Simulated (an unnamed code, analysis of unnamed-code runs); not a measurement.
# V_F under the (100) surface of ZnF2: energy against depth

Question: does neutral V_F prefer the (100) surface of ZnF2 or the inside, and by how much? The same defect is put at one site in each of several layers from the top towards the middle of one slab. Model: a cell of 72 host atoms with 1 F taken out.

Main program and level: unnamed code; plane-wave PAW DFT, PBEsol; a slab with vacuum, neutral defects.

This is a report of a sequence of runs, with most program output left out.

### 1. The starting structure

The cell holds 71 atoms: 24 Zn and 47 F. Cell: a = 9.399 Å, b = 9.406 Å, c = 22.000 Å, α = 90.0°, β = 90.0°, γ = 90.0°. It derives from ZnF2 (space group P4_2/mnm), repeated 3×2×1. Vacuum lies along c. Nearest the centre at fractional (0.501, 0.428, 0.707): Zn39 at 1.93 Å, Zn16 at 1.94 Å, F47 at 2.48 Å, F33 at 3.04 Å, F9 at 3.04 Å, F10 at 3.13 Å, F57 at 3.13 Å, F35 at 3.55 Å.

As a file:

```xyz
71
Lattice="0.0000 9.3987 0.0000 -9.4059 0.0000 0.0000 0.0000 0.0000 22.0000" Properties=species:S:1:pos:R:3
Zn   -2.2395    1.5702    7.4482
Zn    0.0707    3.1373    9.8269
Zn   -2.2810    1.5719   12.1877
Zn    0.1121    3.1342   14.5648
F    -3.3462    3.1372    8.2903
F    -3.6681    1.5714   10.7094
F    -1.6772    3.1365    6.4605
F    -0.9216    1.5707    8.9540
F    -3.2728    3.1387   13.0609
F    -4.0333    1.5743   15.5557
F    -1.3167    3.1378   11.3051
F    -0.9950    1.5712   13.7235
Zn   -6.9431    1.5722    7.4485
Zn   -4.6318    3.1380    9.8262
Zn   -6.9831    1.5708   12.1864
Zn   -4.5922    3.1401   14.5657
F    -8.0492    3.1375    8.2911
F    -8.3709    1.5710   10.7088
F    -6.3825    3.1387    6.4593
F    -5.6242    1.5716    8.9535
F    -7.9756    3.1369   13.0592
F    -8.7310    1.5669   15.5524
F    -6.0189    3.1378   11.3044
F    -5.6970    1.5713   13.7215
Zn   -2.2395    4.7031    7.4484
Zn    0.0708    6.2702    9.8269
Zn   -2.2807    4.7048   12.1874
Zn    0.1129    6.2671   14.5653
F    -3.3459    6.2701    8.2907
F    -3.6675    4.7044   10.7087
F    -1.6783    6.2693    6.4597
F    -0.9215    4.7037    8.9542
F    -3.2726    6.2713   13.0610
F    -1.3167    6.2711   11.3050
F    -0.9936    4.7042   13.7221
Zn   -6.9431    4.7050    7.4481
Zn   -4.6317    6.2708    9.8264
Zn   -6.9831    4.7037   12.1867
Zn   -4.5915    6.2730   14.5661
F    -8.0492    6.2704    8.2911
F    -8.3709    4.7038   10.7090
F    -6.3830    6.2717    6.4589
F    -5.6241    4.7044    8.9531
F    -7.9753    6.2699   13.0594
F    -8.7330    4.6996   15.5539
F    -6.0189    6.2703   11.3044
F    -5.6981    4.7045   13.7233
Zn   -2.2396    7.8360    7.4480
Zn    0.0707    9.4031    9.8269
Zn   -2.2807    7.8376   12.1878
Zn    0.1125    9.4000   14.5646
F    -3.3458    9.4032    8.2909
F    -3.6679    7.8373   10.7094
F    -1.6794    9.4023    6.4590
F    -0.9217    7.8367    8.9538
F    -3.2725    9.4042   13.0614
F    -4.0321    7.8399   15.5557
F    -1.3164    9.4038   11.3056
F    -0.9947    7.8368   13.7239
Zn   -6.9430    7.8378    7.4483
Zn   -4.6318    9.4036    9.8262
Zn   -6.9830    7.8366   12.1866
Zn   -4.5918    9.4058   14.5663
F    -8.0496    9.4031    8.2907
F    -8.3711    7.8367   10.7089
F    -6.3813    9.4047    6.4604
F    -5.6239    7.8370    8.9531
F    -7.9756    9.4027   13.0589
F    -8.7297    7.8330   15.5521
F    -6.0195    9.4031   11.3036
F    -5.6969    7.8372   13.7221
```

The cell's shortest repeat is 9.4 Å.

### 2. The clean slab

The slab is cut stoichiometric, symmetric and without a dipole, at the in-plane lattice of the database's bulk structure, and all its atoms relax. Miller indices refer to pymatgen's conventional standard cell, whose axes can be ordered otherwise than in the space-group symbol.

slab/input.yaml reads:

```yaml
crystal:
  lattice:
    - [0.0, 3.13289, 0.0]
    - [-4.702944, 0.0, 0.0]
    - [0.0, 0.0, 22.0]
  atoms:
    - { symbol: Zn, position: [0.5, 0.5, 0.3396724] }
    - { symbol: Zn, position: [1.0, 0.0, 0.4465575] }
    - { symbol: Zn, position: [0.5, 0.5, 0.5534425] }
    - { symbol: Zn, position: [1.0, 0.0, 0.6603276] }
    - { symbol: F, position: [1.0, 0.6968616, 0.3817555] }
    - { symbol: F, position: [0.5, 0.8031384, 0.4886406] }
    - { symbol: F, position: [1.0, 0.3031384, 0.2975892] }
    - { symbol: F, position: [0.5, 0.1968616, 0.4044743] }
    - { symbol: F, position: [1.0, 0.6968616, 0.5955257] }
    - { symbol: F, position: [0.5, 0.8031384, 0.7024108] }
    - { symbol: F, position: [1.0, 0.3031384, 0.5113594] }
    - { symbol: F, position: [0.5, 0.1968616, 0.6182445] }
basis:
  ecutwfc: 420
  xc_grid: 2
hamiltonian:
  xc: pbesol
  pseudopotentials: { kind: paw, paw: { folder: soft_1 }, xc_functional: pbe }
kpoints:
  mp_grid: { grid: [3, 2, 1] }
scf:
  occupations: { method: fermi_dirac, width: 0.01 }
  max_iter: 80
relax:
  f_tol: 0.01
  max_steps: 100
  random_displacement: { amplitude: 0.03, seed: 1741 }
output:
  forces: true
  eigenvalues: true
```

Launch:

```
$ dft run input.yaml --threads 32 --pin off --max-ram 84787MiB --backend cuda --events-out ev --progress --plain --runs-dir out --max-vram 78GiB
```

The job ended after 2.3 s (1 × NVIDIA GB200 with 32 threads of Arm Neoverse V2, shared host; peak memory 1.2 GiB; 8.9 s of CPU time).

Step by step:

```tsv
step	energy less that of the first step (eV)	largest force component (eV/Å)
1	0.0000	1.3691
2	-0.2787	0.9355
3	-0.4373	0.4182
4	-0.4543	0.1069
5	-0.4562	0.0068
6	-0.4562	0.0068
```

The atoms that moved most (Å, from the sites as typed, ahead of the random displacement, the mean shift of all atoms taken out):

```tsv
atom	dx	dy	dz	length
F10	-0.255	-0.003	0.102	0.275
F7	-0.255	-0.003	-0.102	0.274
F12	-0.058	0.001	0.109	0.123
F5	-0.057	0.002	-0.108	0.122
Zn1	0.117	-0.002	-0.035	0.122
Zn4	0.116	-0.002	0.035	0.121
F6	0.106	0.001	-0.040	0.113
F11	0.106	0.001	0.040	0.113
```

The relaxed structure:

```
Zn F
1.0
     0.00000    3.13289    0.00000
    -4.70294    0.00000    0.00000
     0.00000    0.00000   22.00000
Zn F
4 8
Direct
  0.50091 0.47609 0.33840
  0.00184 0.98493 0.44665
  0.50182 0.48502 0.55398
  0.00085 0.97625 0.66221
  0.00197 0.70982 0.37715
  0.50192 0.78146 0.48714
  0.00065 0.35821 0.29327
  0.50177 0.19445 0.40658
  0.00178 0.69466 0.59402
  0.50062 0.85834 0.70734
  0.00183 0.28147 0.51349
  0.50189 0.21004 0.62349
```

With the common shift taken out, atoms move by up to 0.27 Å from the bulk-cut sites, and by up to 0.11 Å along the normal.

On a dense mesh the slab's energy differs by 3 meV an atom, so the sampling is kept; the layers are compared at one sampling, where most of this error should cancel, which was not tested.

### 3. Does the supercell reconstruct?

The clean supercell is relaxed from displaced atoms, since a reconstruction that only the larger cell allows would otherwise be counted to the defect.

pristine.relax/input.yaml reads:

```yaml
crystal:
  lattice:
    - [0.0, 9.39867, 0.0]
    - [-9.405888, 0.0, 0.0]
    - [0.0, 0.0, 22.0]
  atoms:
    - { symbol: Zn, position: [0.16697149, 0.2380452, 0.33840422] }
    - { symbol: Zn, position: [0.3339457, -0.00753262, 0.44664929] }
    - { symbol: Zn, position: [0.16727448, 0.24251034, 0.55397793] }
    - { symbol: Zn, position: [0.33361501, -0.01187271, 0.66221252] }
[... 62 atom lines left out ...]
    - { symbol: F, position: [1.00021656, 0.67910317, 0.29327387] }
    - { symbol: F, position: [0.83392169, 0.59722322, 0.40658264] }
    - { symbol: F, position: [1.00059411, 0.84733131, 0.59402295] }
    - { symbol: F, position: [0.83353886, 0.92917024, 0.70733917] }
    - { symbol: F, position: [1.00061054, 0.64073445, 0.51348592] }
    - { symbol: F, position: [0.83396456, 0.6050221, 0.62349045] }
basis:
  ecutwfc: 420
  xc_grid: 2
hamiltonian:
  xc: pbesol
  pseudopotentials: { kind: paw, paw: { folder: soft_1 }, xc_functional: pbe }
kpoints:
  mp_grid: { grid: [1, 1, 1] }
scf:
  occupations: { method: fermi_dirac, width: 0.01 }
  max_iter: 80
output:
  forces: true
relax:
  f_tol: 0.015
  max_steps: 80
  random_displacement: { amplitude: 0.05, seed: 1750 }
```

Wall time 3.1 s (1 × NVIDIA GB200 with 32 threads); peak memory 1.3 GiB.

Atoms end at most 0.01 Å from the small cell's positions, so the small cell's structure is at least a local minimum.

### 4. The defect, layer by layer

Each layer's defect is relaxed from random displacements. Layer 1 is shown in full.

layer1_M1.relax/input.yaml reads:

```yaml
crystal:
  lattice:
    - [0.0, 9.39867, 0.0]
    - [-9.405888, 0.0, 0.0]
    - [0.0, 0.0, 22.0]
  atoms:
    - { symbol: Zn, position: [0.16706228, 0.23809514, 0.33855457] }
    - { symbol: Zn, position: [0.33380265, -0.00751548, 0.44667878] }
    - { symbol: Zn, position: [0.16724568, 0.24251122, 0.55398569] }
    - { symbol: Zn, position: [0.33347539, -0.01192111, 0.66203692] }
    - { symbol: F, position: [0.33379174, 0.35575716, 0.37683364] }
    - { symbol: F, position: [0.1671971, 0.38997671, 0.48679123] }
    - { symbol: F, position: [0.33371578, 0.17831736, 0.29365884] }
    - { symbol: F, position: [0.1671207, 0.0979806, 0.40699805] }
[... 59 atom lines left out ...]
    - { symbol: F, position: [1.00042689, 0.84793398, 0.59358469] }
    - { symbol: F, position: [0.83341111, 0.92811306, 0.7069154] }
    - { symbol: F, position: [1.00047621, 0.6399689, 0.51380116] }
    - { symbol: F, position: [0.83386524, 0.60567024, 0.62373302] }
basis:
  ecutwfc: 420
  xc_grid: 2
hamiltonian:
  xc: pbesol
  pseudopotentials: { kind: paw, paw: { folder: soft_1 }, xc_functional: pbe }
kpoints:
  mp_grid: { grid: [1, 1, 1] }
magnetization:
  spin_polarized: true
  initial_magnetization: 1
  spin_locking: { lock_magnetization: hard }
scf:
  occupations: { method: fermi_dirac, width: 0.01 }
  max_iter: 100
output:
  forces: true
relax:
  f_tol: 0.03
  max_steps: 90
  random_displacement: { amplitude: 0.05, seed: 1742 }
```

Wall time 7.2 s (1 × NVIDIA GB200 with 32 threads); peak memory 1.4 GiB; 31 s of CPU time.

Step by step:

```tsv
step	energy less that of the first step (eV)	largest force component (eV/Å)
1	0.0000	0.8702
2	-0.3808	0.5886
3	-0.7680	0.1888
4	-0.8241	0.4812
5	-0.8792	0.0678
6	-0.8888	0.0831
7	-0.8989	0.0819
8	-0.9010	0.0298
9	-0.9010	0.0299
10	-0.9020	0.0152
```

The atoms that moved most (Å, from the sites as typed, ahead of the random displacement, the mean shift of all atoms taken out):

```tsv
atom	dx	dy	dz	length
F47	0.335	0.000	0.858	0.922
Zn16	-0.070	-0.195	-0.152	0.257
Zn39	-0.069	0.192	-0.153	0.255
Zn38	-0.122	0.001	-0.141	0.187
F23	0.073	0.042	0.142	0.165
F46	0.073	-0.041	0.142	0.165
Zn2	-0.061	-0.013	-0.125	0.140
Zn26	-0.061	0.013	-0.125	0.139
```

Neighbours of the ideal centre at the end:

```tsv
atom	distance (Å)
F47	1.653
Zn16	2.190
Zn39	2.193
F9	3.011
F33	3.013
F10	3.105
F57	3.109
F35	3.581
```

All relaxations:

```tsv
layer	depth (Å)	moment (μB)	outcome	structures computed	largest displacement from the input (Å)	time
1	0.00	1	converged	10	0.92	7.2 s
2	1.83	1	converged	11	1.54	8.5 s
3	4.25	1	converged	5	0.24	4.7 s
```

The relaxation ends 13 meV an atom lower than the displaced start, with a largest force component of 0.015 eV/Å.

### 5. Energies and states

Single points on the relaxed structures give the energies, all at one sampling, and show where the defect's states lie.

layer1_M1.point.pbesol/input.yaml reads:

```yaml
crystal:
  lattice:
    - [0.0, 9.39867, 0.0]
    - [-9.405888, 0.0, 0.0]
    - [0.0, 0.0, 22.0]
  atoms:
    - { symbol: Zn, position: [0.16728892, 0.24650202, 0.33605097] }
    - { symbol: Zn, position: [0.33291121, -0.00060905, 0.44098197] }
[... 6 atom lines left out ...]
    - { symbol: F, position: [0.33616115, 0.34566962, 0.59507006] }
    - { symbol: F, position: [0.1705339, 0.42746389, 0.70897701] }
[... 5 atom lines left out ...]
    - { symbol: Zn, position: [0.31384402, 0.49611995, 0.65514036] }
[... 16 atom lines left out ...]
    - { symbol: F, position: [0.66577023, 0.34563322, 0.59506435] }
[... 5 atom lines left out ...]
    - { symbol: Zn, position: [0.68832359, 0.49599015, 0.65513889] }
[... 7 atom lines left out ...]
    - { symbol: F, position: [0.50109529, 0.5705971, 0.66279278] }
[... 23 atom lines left out ...]
    - { symbol: F, position: [0.84699855, 0.61252946, 0.62417056] }
basis:
  ecutwfc: 420
  xc_grid: 2
hamiltonian:
  xc: pbesol
  pseudopotentials: { kind: paw, paw: { folder: soft_1 }, xc_functional: pbe }
kpoints:
  mp_grid: { grid: [1, 1, 1] }
magnetization:
  spin_polarized: true
  initial_magnetization: 1
  spin_locking: { lock_magnetization: hard }
scf:
  occupations: { method: fermi_dirac, width: 0.01 }
  max_iter: 80
output:
  forces: true
  eigenvalues: true
  eigenstates: { localisation: true }
  populations: true
checkpoint:
  write: "../layer1_M1.point.pbesol.run"
  compress: false
  write_wavefunctions: false
  write_every: 100000
```

It took 2 s on 1 × NVIDIA GB200 with 32 threads; peak memory 1.4 GiB; 12 s of CPU time.

States next to the filling edge at the first k-point, on the run's own zero (eigenstates.tsv). The participation number counts the atoms that a state is spread over, of 71; bands count from 0.

```tsv
spin	band	energy (eV)	occupation	participation	largest share on	share
down	302	-3.507	1.00	24.1	F66	0.10
down	303	-3.453	1.00	33.4	F19	0.06
down	304	-3.447	1.00	27.3	F54	0.09
down	305	-3.339	1.00	8.6	F22	0.14
down	306	-3.251	1.00	8.9	F19	0.14
down	307	-3.226	1.00	8.8	F54	0.14
down	308	0.123	0.00	55.5	Zn16	0.04
down	309	1.036	0.00	44.5	Zn16	0.05
down	310	1.967	0.00	22.5	Zn16	0.09
down	311	2.264	0.00	35.1	Zn38	0.09
down	312	2.410	0.00	30.1	Zn60	0.08
up	303	-3.458	1.00	33.3	F19	0.06
up	304	-3.453	1.00	26.9	F54	0.09
up	305	-3.344	1.00	8.6	F22	0.14
up	306	-3.253	1.00	8.9	F19	0.14
up	307	-3.228	1.00	8.8	F54	0.14
up	308	0.064	1.00	53.2	Zn16	0.04
up	309	0.994	0.00	43.8	Zn16	0.05
up	310	1.905	0.00	22.8	Zn16	0.09
up	311	2.219	0.00	33.3	Zn38	0.10
up	312	2.381	0.00	28.8	Zn60	0.08
up	313	2.613	0.00	31.8	Zn16	0.09
```

Under PBEsol, periodic cell with vacuum at the zone centre alone, the highest filled state is spin up, spread over 53 of 71 atoms, and the lowest empty one, 0.06 eV above it, is spin down, spread over 55 of 71 atoms.

The atoms' spheres hold 0.26 of the 1 μB, none over 0.02 μB.

Against the clean slab and F (F2 molecule):

```tsv
layer	depth (Å)	total moment (μB)	formation energy (eV)	against the deepest layer (eV)
1	0.00	1	4.41	-0.49
2	1.83	1	4.41	-0.49
3	4.25	1	4.90	0.00
```

### 6. What came out

```yaml
highest_less_deepest_of_the_layers_obtained_pbesol: -0.49 eV
layer_of_the_lowest_energy_pbesol_structures_unlike: 1
```

In words: Under PBEsol V_F is 0.49 eV lower in layer 1 than in layer 3, 4.2 Å down. But host atoms moved by over 1.2 Å in layer 2 at 1 μB (1.5 Å): the surface or the defect's shell rebuilt itself there, so the layers are not compared like for like and these differences are no segregation energies. The clean slab's gap at this sampling is 3.65 eV. Limits: neutral states alone; one site a layer, which need not be the same crystallographic site in every layer, at most four layers; one defect on one side of the slab, 9.4 Å from its images and with no dipole correction; the deepest layer of so thin a slab is not yet bulk, and the thickness was not varied; the in-plane lattice is the database's, not relaxed here; no adsorbates, no temperature.

[Logs are printed without paths, hosts, clocks, repeated set-up lines and the standing remarks that a program may print on its own settings, such as how far it seeks lower states.]

[Hosts, paths, dates, database ids (printed as entryN), source tags and the programs' standing remarks are cut or masked in the printed files.]

[Maps of the electrostatic potential energy from the unnamed code leave out the sawtooth potential of an applied field or a dipole correction, so their vacuum need not be flat.]
